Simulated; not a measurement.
In doubt: masses and optical values from hybrid runs of this build are listed as unsure (in some of the runs), which bears on the screening that GW takes from such a start; the elements are of a kind flagged for part-filled d or f shells, though by formal charges that shell is empty here, so the flag may not apply.

System: VAg3O4 (C2/c).

The structure is monoclinic, space group C2/c (No. 15). The conventional cell has a = 10.177 Å, b = 4.979 Å, c = 10.215 Å, α = 90.00°, β = 115.69°, γ = 90.00°. Nearest to V lie 4 O at 1.71 to 1.74 Å. Nearest to Ag lie 4 O at 2.17 to 2.51 Å. Ag has 4 O at 2.36 to 2.38 Å nearest. Nearest to O lie 1 V at 1.74 Å and 3 Ag at 2.17 to 2.45 Å. Nearest to O lie 1 V at 1.71 Å and 3 Ag at 2.20 to 2.51 Å. Farther neighbours and most contacts between anions are not listed.

```
V Ag O
1.0
     5.08835   -2.48935    0.00000
     5.08835    2.48935    0.00000
    -4.42786    0.00000    9.20534
V Ag O
2 6 8
Direct
  0.53616 0.46384 0.25000
  0.46384 0.53616 0.75000
  0.21932 0.30098 0.40231
  0.69902 0.78068 0.09769
  0.78068 0.69902 0.59769
  0.30098 0.21932 0.90231
  0.00000 0.00000 0.00000
  0.00000 0.00000 0.50000
  0.85462 0.38242 0.21073
  0.61758 0.14538 0.28927
  0.14538 0.61758 0.78927
  0.38242 0.85462 0.71073
  0.24073 0.57213 0.10270
  0.42787 0.75927 0.39730
  0.75927 0.42787 0.89730
  0.57213 0.24073 0.60270
```

The cell and positions come from the Crystallography Open Database and are kept as given unless a step says otherwise. PAW set soft_2, made with PBE.

Gaps computed with an electronic-structure code without a self-energy: HSE06 2.07 eV and PBE0 2.80 eV.

Question: What gap should G0W0 on HSE06 give (4×4×2 mesh, 452 empty bands, screening to 90 eV, default PAW files)?

About 2.23 eV: on its mesh the run moves the gap from 2.09 eV by +0.17 eV, and the mesh misses the edges by 0.02 eV. Among the scalar-relativistic levels given, HSE06 is nearest (−0.16 eV). Bands and cutoff are finite, so the gap is not at the basis limit. The miss can reach some tenths of an eV and take either sign; the mesh is an error of its own. The runs have no spin polarisation. For a closed low-spin shell that is the natural state; where a d or f shell is open it is a constraint, and the gap is then not the crystal's own. A d shell, filled or nearly so, lies near the gap. One-shot GW converges very slowly in bands there, not always from below, and on a semilocal start the gap tends to come out low; starts rich in exact exchange can overshoot instead. With d states at the gap, one-shot GW leans hard on its start. The many-body steps are scalar-relativistic: spin-orbit coupling is not in them.

Run times and hardware (VAg3O4, 16 atoms, k-mesh 4×4×2, cutoff 420 eV), all on 1 × NVIDIA GB200 (shared by up to 2 runs) with 24 threads of Arm Neoverse V2, shared host:

| run | level | empty bands | screening cutoff | frequencies | wall time |
| --- | --- | --- | --- | --- | --- |
| SCF and bands | HSE06 | – | – | – | 19 s |
| G0W0 | HSE06 | 452 | 90 eV | contour deformation | 64 s |
| SCF and bands | PBE0 | – | – | – | 20 s |

[Paths, hosts, dates, memory and timing lines, banners, echoed tables and standing remarks are left out of the program output.]

[Logs are printed without paths, hosts, clocks, repeated set-up lines and the standing remarks that a program may print on its own settings, such as how far it seeks lower states.]

[Runs of the session that timed out or met a known fault of the program may be left out.]

[Cells called generated may have been cut or substituted from an entry of the Crystallography Open Database or the Materials Project.]

[Hosts, paths, dates, database ids (printed as entryN), source tags and the programs' standing remarks are cut or masked in the printed files.]
